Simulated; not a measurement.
**Magnetic state of KCo2Se2 from several starts**

Aim: find out whether KCo2Se2 carries moments, and which collinear order costs least.

Main program and level: unnamed code; PBEsol with U = 3.5 eV on Co d; plane-wave spin-polarised DFT, collinear, default PAW files, self-consistent single point.

**1. Set-up**

The structure is tetragonal, space group I4/mmm (No. 139). Conventional cell: a = 3.898 Å, b = 3.898 Å, c = 13.341 Å, α = 90.00°, β = 90.00°, γ = 90.00°. K has 8 Se at 3.41 Å nearest. Co has 4 Se at 2.35 Å nearest. Nearest to Se lie 4 Co at 2.35 Å and 4 K at 3.41 Å. Farther neighbours and most contacts between anions are not listed.

**2. Order 1, typed as ferro ++**

All moments start parallel, the simplest order.

input.yaml reads:

```yaml
crystal:
  lattice:
    - [-1.948806, 1.948806, 6.67027]
    - [1.948806, -1.948806, 6.67027]
    - [1.948806, 1.948806, -6.67027]
  atoms:
    - { symbol: K, position: [0.0, 0.0, 0.0] }
    - { symbol: Co, position: [0.25, 0.75, 0.5], spin: 3.0 }
    - { symbol: Co, position: [0.75, 0.25, 0.5], spin: 3.0 }
    - { symbol: Se, position: [0.349074, 0.349074, 0.0] }
    - { symbol: Se, position: [0.650926, 0.650926, 0.0] }
magnetization:
  spin_polarized: true
kpoints:
  mp_grid: { grid: [8, 8, 8] }
hamiltonian:
  xc: pbesol
  hubbard:
    sites: [{ species: Co, l: d, u_eff: 3.5 }]
    projectors: ortho-atomic
scf:
  occupations: { method: fermi_dirac, width: 0.05 }
checkpoint:
  write: ground.run
  compress: false
  write_wavefunctions: false
  write_every: 100000
```

Started as:

```console
> dft run input.yaml --threads 8 --pin off --max-ram 15360MiB --backend cpu --events-out ev --progress --plain --runs-dir out
```

Numbers of over 12 decimals in the logs are rounded to 6 here.

What it wrote:

```text
basis.fft_grid_basis auto: the FFT boxes are laid along the combinations [[1, 0, 1], [0, 1, 1], [0, 0, 1]] of the cell's own vectors, 3.898, 3.898 and 7.217 Å long. The dense box has 27×27×50 points. Along the cell's own vectors, as sized, it would have 50×50×50, 3.43 times as many. Of the 16 symmetry operations that the crystal satisfies within crystal.symmetry.tolerance (time reversal apart; of a slab, those that k [...]
Engine: dft, aarch64-unknown-linux-gnu
Pseudopotentials: kind: paw
Pseudopotential: K, paw, valence charge 9, recommended cutoff 420 eV (normal), K.paw
Pseudopotential: Co, paw, valence charge 17, recommended cutoff 420 eV (normal), Co.paw
Pseudopotential: Se, paw, valence charge 16, recommended cutoff 420 eV (normal), Se.paw
Functional definition: PBEsol
  exchange = pbesol_x
  correlation = pbesol_c
Crystal: 5 atoms, lattice volume = 101.331 Å³
Basis set: ecut = 420 eV, 1971 PW (Γ), FFT grids on a1+a3, a2+a3, a3
Bands: 49, of which v1, the nominal top of the filled ones, is band 38 counted from 1 (37 counted from 0)
Symmetry: 16 space group operations
Space group: I4/mmm (ITA 139), of the structure as read, at distance tolerance 4.7e-5 Å
Magnetic group: BNS 139.531 (UNI 1191), of the structure as read, at distance tolerance 4.7e-5 Å
k-points: 59 of 512
Non-local potential: K, projectors of the file, l = 0: 3, l = 1: 2, l = 2: 2
Non-local potential: Co, projectors of the file, l = 0: 3, l = 1: 2, l = 2: 3, l = 3: 1
Non-local potential: Se, projectors of the file, l = 0: 2, l = 1: 2, l = 2: 3, l = 3: 1
PAW form: soft (Blöchl's): semilocal exchange-correlation on the pseudo side does not see the compensation charge
PAW frozen core: K, regenerated for the run's functional, and the local potential with it (the file was generated under x = pbe(κ = 0.804, μ = 0.219515), c = pbe(β = 0.066725))
PAW frozen core: Co, regenerated for the run's functional, and the local potential with it (the file was generated under x = pbe(κ = 0.804, μ = 0.219515), c = pbe(β = 0.066725))
PAW frozen core: Se, regenerated for the run's functional, and the local potential with it (the file was generated under x = pbe(κ = 0.804, μ = 0.219515), c = pbe(β = 0.066725))
PAW one-centre angular grid: K, 110 points (default); XC on 64 Gauss nodes
PAW one-centre angular grid: Co, 590 points (default); XC on 64 Gauss nodes
PAW one-centre angular grid: Se, 590 points (default); XC on 64 Gauss nodes
Initial density: superposition of atomic densities (chi_scale 0.1, normalization cell, long waves kept (reshape's long-wave potential 0.05 eV rms))
Starting moments: Σ|m| = 6 μB on 2 of 5 sites
Initial wavefunctions: pseudopotential atomic-orbital guess
Functional: x = pbesol(κ = 0.804, μ = 0.123457), c = pbesol(β = 0.046)
[...]
SCF iter   4: F=—  HF=-22547.999868 eV  |F-HF|=—  |Δ(HF+E_count)|=   2.94e-1  Δρ=1.85e-2 (↑1.21e-2 ↓1.85e-2)  dr2=7.04e-1  dr2_m=5.69e-2  M=4.630 μB ∫|m|=4.739 μB  β_m=1.00  ethr=2.15e-3  ⟨swp⟩=3.0  Hψ=9437  notcnv=0  defer=413
SCF iter   5: F=—  HF=-22548.041156 eV  |F-HF|=—  |Δ(HF+E_count)|=   4.13e-2  Δρ=9.28e-3 (↑9.28e-3 ↓7.06e-3)  dr2=2.28e-1  dr2_m=7.84e-3  M=4.568 μB ∫|m|=4.715 μB  β_m=0.30  ethr=9.39e-4  ⟨swp⟩=2.1  Hψ=7489  notcnv=0  defer=423
SCF iter   6: F=—  HF=-22548.085157 eV  |F-HF|=—  |Δ(HF+E_count)|=   4.40e-2  Δρ=1.48e-2 (↑4.69e-3 ↓1.48e-2)  dr2=1.30e-1  dr2_m=6.12e-2  M=4.373 μB ∫|m|=4.515 μB  β_m=0.30  ethr=3.05e-4  ⟨swp⟩=3.0  Hψ=11270  notcnv=0  defer=424
SCF iter   7: F=—  HF=-22548.151982 eV  |F-HF|=—  |Δ(HF+E_count)|=   6.68e-2  Δρ=7.98e-3 (↑3.20e-3 ↓7.98e-3)  dr2=1.46e-2  dr2_m=2.69e-2  M=4.409 μB ∫|m|=4.553 μB  β_m=1.00  ethr=1.73e-4  ⟨swp⟩=2.3  Hψ=8604  notcnv=0  defer=433
SCF iter   8: F=—  HF=-22548.228617 eV  |F-HF|=—  |Δ(HF+E_count)|=   7.66e-2  Δρ=4.34e-3 (↑9.62e-4 ↓4.34e-3)  dr2=8.39e-3  dr2_m=3.53e-3  M=4.389 μB ∫|m|=4.535 μB  β_m=0.30  ethr=1.94e-5  ⟨swp⟩=2.0  Hψ=10852  notcnv=0  defer=433
SCF iter   9: F=—  HF=-22548.289698 eV  |F-HF|=—  |Δ(HF+E_count)|=   6.11e-2  Δρ=3.61e-3 (↑1.77e-3 ↓3.61e-3)  dr2=2.08e-3  dr2_m=6.23e-3  M=4.377 μB ∫|m|=4.521 μB  β_m=0.30  ethr=1.12e-5  ⟨swp⟩=2.0  Hψ=10687  notcnv=0  defer=433
Mixer restart at iter 9: flushing history
spin-set hold released at iteration 9 (site moments contracting): the magnetisation degrees of freedom join the quasi-Newton model from the next iteration; the mixer history was flushed
[...]
SCF 1 converged in 22 iterations: F = -22548.535536 eV  dr2 = 4.72e-10
[...]
Symmetry: 8 space group operations
k-points: 59 of 512 (time reversal used)
[...]
Starting moments: Σ|m| = 6 μB on 2 of 5 sites; this step starts from the density that it was given
[...]
spin=Collinear: Kerker preconditioning applied to the charge; magnetization (m = ρ↑ − ρ↓) channel mixes plain (no charge-response kernel on spin).
[...]
SCF 2 converged in 7 iterations: F = -22548.551513 eV  dr2 = 2.52e-9
[...]
spin=Collinear: Kerker preconditioning applied to the charge; magnetization (m = ρ↑ − ρ↓) channel mixes plain (no charge-response kernel on spin).
[...]
SCF 3 converged in 2 iterations: F = -22548.551513 eV  dr2 = 2.83e-9
Symmetry: 2 space group operations
k-points: 150 of 512 (time reversal used)
[...]
spin=Collinear: Kerker preconditioning applied to the charge; magnetization (m = ρ↑ − ρ↓) channel mixes plain (no charge-response kernel on spin).
[...]
SCF 4 converged in 8 iterations: F = -22548.603494 eV  dr2 = 2.46e-9
[...]
spin=Collinear: Kerker preconditioning applied to the charge; magnetization (m = ρ↑ − ρ↓) channel mixes plain (no charge-response kernel on spin).
[...]
SCF 5 converged in 2 iterations: F = -22548.603494 eV  dr2 = 1.21e-9
Symmetry: 1 space group operations
k-points: 260 of 512 (time reversal used)
[...]
spin=Collinear: Kerker preconditioning applied to the charge; magnetization (m = ρ↑ − ρ↓) channel mixes plain (no charge-response kernel on spin).
[...]
```

Run time: 6.4 min. Hardware: 8 threads of Arm Neoverse V2, shared host; peak memory 6.4 GiB.

The column dr2 measures how far the density is from self-consistency, as an energy; F and HF (Harris–Foulkes) agree once it is small.

The run was cut off at the time limit after its SCF loop had closed; no result of it is taken.

**3. Run 2 (antiferro +−)**

Opposed moments come next; the k mesh has the same density, so that energies compare.

input.yaml, as its differences from that of step 2:

```diff
@@ -8,3 +8,3 @@
     - { symbol: Co, position: [0.25, 0.75, 0.5], spin: 3.0 }
-    - { symbol: Co, position: [0.75, 0.25, 0.5], spin: 3.0 }
+    - { symbol: Co, position: [0.75, 0.25, 0.5], spin: -3.0 }
     - { symbol: Se, position: [0.349074, 0.349074, 0.0] }
```

What it wrote:

```text
[...]
Crystal: 5 atoms, lattice volume = 101.331 Å³
Basis set: ecut = 420 eV, 1971 PW (Γ), FFT grids on a1+a3, a2+a3, a3
Bands: 49, of which v1, the nominal top of the filled ones, is band 38 counted from 1 (37 counted from 0)
Symmetry: 8 space group operations
[...]
k-points: 59 of 512 (time reversal used)
[...]
Starting moments: Σ|m| = 6 μB on 2 of 5 sites
Starting magnetic order: antiferromagnet; an inversion exchanges its spin sublattices: spin-degenerate at every k-point
[...]
SCF iter   1: F=—  HF=-22551.887985 eV  |F-HF|=—  |Δ(HF+E_count)|=         —  Δρ=1.55e-1 (↑1.55e-1 ↓1.55e-1)  dr2=5.02e1  dr2_m=1.05e1  M=0.000 μB ∫|m|=2.249 μB  β_m=0.30  ethr=3.10e-3  ⟨swp⟩=6.9  Hψ=22457  notcnv=0  defer=67
[...]
SCF iter  22: F=-22548.536174 eV  HF=-22548.536174 eV  |F-HF|=3.15e-9  |Δ(HF+E_count)|=   7.53e-9  Δρ=1.67e-6 (↑1.50e-6 ↓1.67e-6)  dr2=6.80e-9  dr2_m=1.04e-9  M=0.000 μB ∫|m|=4.082 μB  ethr=1.17e-10  ⟨swp⟩=1.4  Hψ=13354  notcnv=0
SCF 1 converged in 22 iterations: F = -22548.536174 eV  dr2 = 6.80e-9
[...]
Symmetry: 4 space group operations
k-points: 95 of 512 (time reversal used)
[...]
SCF iter   1: F=—  HF=-22548.536174 eV  |F-HF|=—  |Δ(HF+E_count)|=         —  Δρ=1.66e-6 (↑1.51e-6 ↓1.66e-6)  dr2=6.81e-9  dr2_m=1.05e-9  M=0.000 μB ∫|m|=4.082 μB  ethr=9.08e-12  ⟨swp⟩=1.0  Hψ=39592  notcnv=0
[...]
spin=Collinear: Resta preconditioning applied to the charge; magnetization (m = ρ↑ − ρ↓) channel mixes plain (no charge-response kernel on spin).
SCF iter   2: F=—  HF=-22548.761093 eV  |F-HF|=—  |Δ(HF+E_count)|=   2.25e-1  Δρ=1.58e-3 (↑1.40e-3 ↓1.58e-3)  dr2=4.60e-3  dr2_m=6.34e-4  M=-0.008 μB ∫|m|=4.096 μB  ethr=2.74e-6  ⟨swp⟩=2.0  Hψ=43848  notcnv=0
[...]
SCF iter   7: F=-22548.761908 eV  HF=-22548.761908 eV  |F-HF|=1.87e-8  |Δ(HF+E_count)|=  3.64e-11  Δρ=2.75e-6 (↑2.75e-6 ↓2.12e-6)  dr2=1.94e-8  dr2_m=1.04e-9  M=0.000 μB ∫|m|=4.078 μB  ethr=2.57e-11  ⟨swp⟩=1.1  Hψ=28168  notcnv=0
SCF 2 converged in 7 iterations: F = -22548.761908 eV  dr2 = 1.94e-8
[...]
SCF iter   2: F=-22548.761908 eV  HF=-22548.761908 eV  |F-HF|=5.00e-9  |Δ(HF+E_count)|=   1.91e-9  Δρ=1.85e-6 (↑1.85e-6 ↓1.58e-6)  dr2=7.15e-9  dr2_m=1.77e-9  M=0.000 μB ∫|m|=4.078 μB  ethr=2.59e-11  ⟨swp⟩=5.2  Hψ=24918  notcnv=0
SCF 3 converged in 2 iterations: F = -22548.761908 eV  dr2 = 7.15e-9
Symmetry: 2 space group operations
k-points: 150 of 512 (time reversal used)
[...]
SCF iter   4: F=-22548.761908 eV  HF=-22548.761908 eV  |F-HF|=9.90e-10  |Δ(HF+E_count)|=   3.44e-8  Δρ=8.70e-7 (↑8.70e-7 ↓4.08e-7)  dr2=1.06e-9  dr2_m=8.93e-11  M=0.000 μB ∫|m|=4.078 μB  ethr=7.28e-11  ⟨swp⟩=1.0  Hψ=30600  notcnv=0
an SCF along what the orbitals of the run's state read of its open shells (or to have them read: on a GPU, or by another smearing), with 6 of the crystal's symmetry operations given up (150 k-points in place of 59), reached no lower state that the run goes on to. This is no proof of a minimum
SCF converged after 2 iterations
Magnetization: 0.0001 μB (37.5000 up, 37.5000 down)
Absolute magnetization: 4.0758 μB (∫|ρ↑−ρ↓|, with the PAW one-centre terms)
[...]
Per-site moments (μB) at R_I (Å): [(2.242321642937534e-6, 1.407925), (1.827258, 0.971325), (-1.827198, 0.971325), (0.026927, 0.971325), (-0.026914, 0.971325)]
Free energy (F): -22548.761908 eV
[...]
Internal energy: -22548.749593 eV  (E = F + TS)
E sigma→0 (E₀):  -22548.755750 eV
Entropy (-TS):   -0.012316 eV (-2.463 meV/atom)
Fermi energy:    10.105033 eV
[...]
--- Band table (eV; the first three rows and the last of 190) ---
  k-point 0 ↑: bands = [... 34 lower, 8.6899, 9.0038, 9.0213, 11.2721, 11.5833, 11.8841, 12.7864, 13.3804, ... 7 higher]
  k-point 1 ↑: bands = [... 34 lower, 8.3467, 8.9881, 9.0462, 10.6502, 11.9968, 12.1777, 12.8854, 14.2105, ... 7 higher]
  k-point 2 ↑: bands = [... 34 lower, 8.2550, 8.8600, 9.0745, 9.9785, 11.7451, 11.9187, 13.7644, 14.8957, ... 7 higher]
  k-point 94 ↓: bands = [... 34 lower, 8.6409, 8.7094, 9.0336, 10.9900, 11.3044, 12.8215, 13.2124, 13.2577, ... 7 higher]
Occupation matrices written to <dir>
```

Elapsed: 2.2 min, on 8 threads; peak memory 3.7 GiB.

Site moment by atom:

| atom | site moment (μB) |
| --- | --- |
| K1 | 0.00 |
| Co2 | 1.83 |
| Co3 | -1.83 |
| Se4 | 0.03 |
| Se5 | -0.03 |

The run ends antiferromagnetic, with moments up to 1.83 μB.

**4. Order 3, typed as antiferro q=(0,0,1/2) +−+−**

Wavevectors q are in fractions of the reciprocal vectors of the first cell as typed.

The shells start from the occupation matrices of the lowest run so far, in the hope that the orders share one orbital state.

The cell is doubled to 10 atoms to hold this order.

input.yaml reads:

```yaml
crystal:
  lattice:
    - [-1.948806, 1.948806, 6.67027]
    - [1.948806, -1.948806, 6.67027]
    - [3.897612, 3.897612, -13.34054]
  atoms:
    - { symbol: K, position: [0.0, 0.0, 0.0] }
    - { symbol: K, position: [0.0, 0.0, 0.5] }
    - { symbol: Co, position: [0.25, 0.75, 0.25], spin: 3.0 }
    - { symbol: Co, position: [0.25, 0.75, 0.75], spin: -3.0 }
    - { symbol: Co, position: [0.75, 0.25, 0.25], spin: 3.0 }
    - { symbol: Co, position: [0.75, 0.25, 0.75], spin: -3.0 }
    - { symbol: Se, position: [0.349074, 0.349074, 0.0] }
    - { symbol: Se, position: [0.349074, 0.349074, 0.5] }
    - { symbol: Se, position: [0.650926, 0.650926, 0.0] }
    - { symbol: Se, position: [0.650926, 0.650926, 0.5] }
magnetization:
  spin_polarized: true
kpoints:
  mp_grid: { grid: [8, 8, 4] }
hamiltonian:
  xc: pbesol
  hubbard:
    occupation_matrices:
      a1_more:
        matrix:
          - [0.9806, 0.0, 0.0, -0.0029, 0.0]
          - [0.0, 0.952, 0.0, 0.0, 0.0]
          - [0.0, 0.0, 0.9794, 0.0, 0.0]
          - [-0.0029, 0.0, 0.0, 0.9765, 0.0]
          - [0.0, 0.0, 0.0, 0.0, 0.9696]
      a1_less:
        matrix:
          - [0.8987, 0.0, 0.0, 0.205, 0.0]
          - [0.0, 0.7442, 0.0, 0.0, 0.0]
          - [0.0, 0.0, 0.1518, 0.0, 0.0]
          - [0.205, 0.0, 0.0, 0.2166, 0.0]
          - [0.0, 0.0, 0.0, 0.0, 0.9668]
      a2_more:
        matrix:
          - [0.9806, 0.0, 0.0, -0.0029, 0.0]
          - [0.0, 0.952, 0.0, 0.0, 0.0]
          - [0.0, 0.0, 0.9794, 0.0, 0.0]
          - [-0.0029, 0.0, 0.0, 0.9765, 0.0]
          - [0.0, 0.0, 0.0, 0.0, 0.9696]
      a2_less:
        matrix:
          - [0.8987, 0.0, 0.0, 0.205, 0.0]
          - [0.0, 0.7442, 0.0, 0.0, 0.0]
          - [0.0, 0.0, 0.1518, 0.0, 0.0]
          - [0.205, 0.0, 0.0, 0.2166, 0.0]
          - [0.0, 0.0, 0.0, 0.0, 0.9668]
    sites:
      - { site: 2, l: d, u_eff: 3.5, starting_ns: [{ spin: up, occupation_matrix: a1_more }, { spin: down, occupation_matrix: a1_less }] }
      - { site: 3, l: d, u_eff: 3.5, starting_ns: [{ spin: up, occupation_matrix: a1_less }, { spin: down, occupation_matrix: a1_more }] }
      - { site: 4, l: d, u_eff: 3.5, starting_ns: [{ spin: up, occupation_matrix: a2_more }, { spin: down, occupation_matrix: a2_less }] }
      - { site: 5, l: d, u_eff: 3.5, starting_ns: [{ spin: up, occupation_matrix: a2_less }, { spin: down, occupation_matrix: a2_more }] }
    projectors: ortho-atomic
scf:
  occupations: { method: fermi_dirac, width: 0.05 }
  lower_state_search: "off"
checkpoint:
  write: ground.run
  compress: false
  write_wavefunctions: false
  write_every: 100000
```

What it wrote:

```text
Warning: crystal.symmetry: narrowed to the stabiliser of the occupation matrices — unitary ops 8 → 4, anti-unitary 8 → 4; lowered by the specified shells (site 2, l: d), (site 3, l: d), (site 4, l: d), (site 5, l: d); largest admitted image defect 4.4e-16, smallest excluded 5.9e-1 — at a splitting's scale: the group the occupation matrices' own texture admits
[...]
--- Specified on-site occupations, and those of the state reported ---
  electrons in the specified blocks: 31.3448 specified, 31.3600 found
  site 3 (l=d) ↑: largest change of an orbital's occupation 0.3390; electrons 2.9781 specified, 2.9899 found; spectral distance 0.0251
  site 2 (l=d) ↓: largest change of an orbital's occupation 0.3390; electrons 2.9781 specified, 2.9899 found; spectral distance 0.0251
[...]
Occupation matrices written to <dir>
[key lines of the parts left out:]
SCF converged after 31 iterations
Magnetization: 0.0000 μB (75.0000 up, 75.0000 down)
Free energy (F): -45097.606678 eV
Fermi energy:    10.097079 eV
```

Elapsed: 41 s, on 8 threads; peak memory 2.7 GiB.

Site moment by atom:

| atom | site moment (μB) |
| --- | --- |
| K1 | 0.00 |
| K2 | 0.00 |
| Co3 | 1.80 |
| Co4 | -1.80 |
| Co5 | 1.80 |
| Co6 | -1.80 |
| Se7 | 0.00 |
| Se8 | 0.00 |
| Se9 | 0.00 |
| Se10 | 0.00 |

The run ends antiferromagnetic, with moments up to 1.80 μB.

(Part 1 of 2 ends here.)

[Logs and program files are shortened in this print: banners, set-up blocks, solver, clock and traceback lines can be left out without a mark of their own.]

[Logs are printed without paths, hosts, clocks, repeated set-up lines and the standing remarks that a program may print on its own settings, such as how far it seeks lower states.]

[Hosts, paths, dates, database ids (printed as entryN), source tags and the programs' standing remarks are cut or masked in the printed files.]

[Where a cell is said to come from a database of computed structures, the database is the Materials Project.]
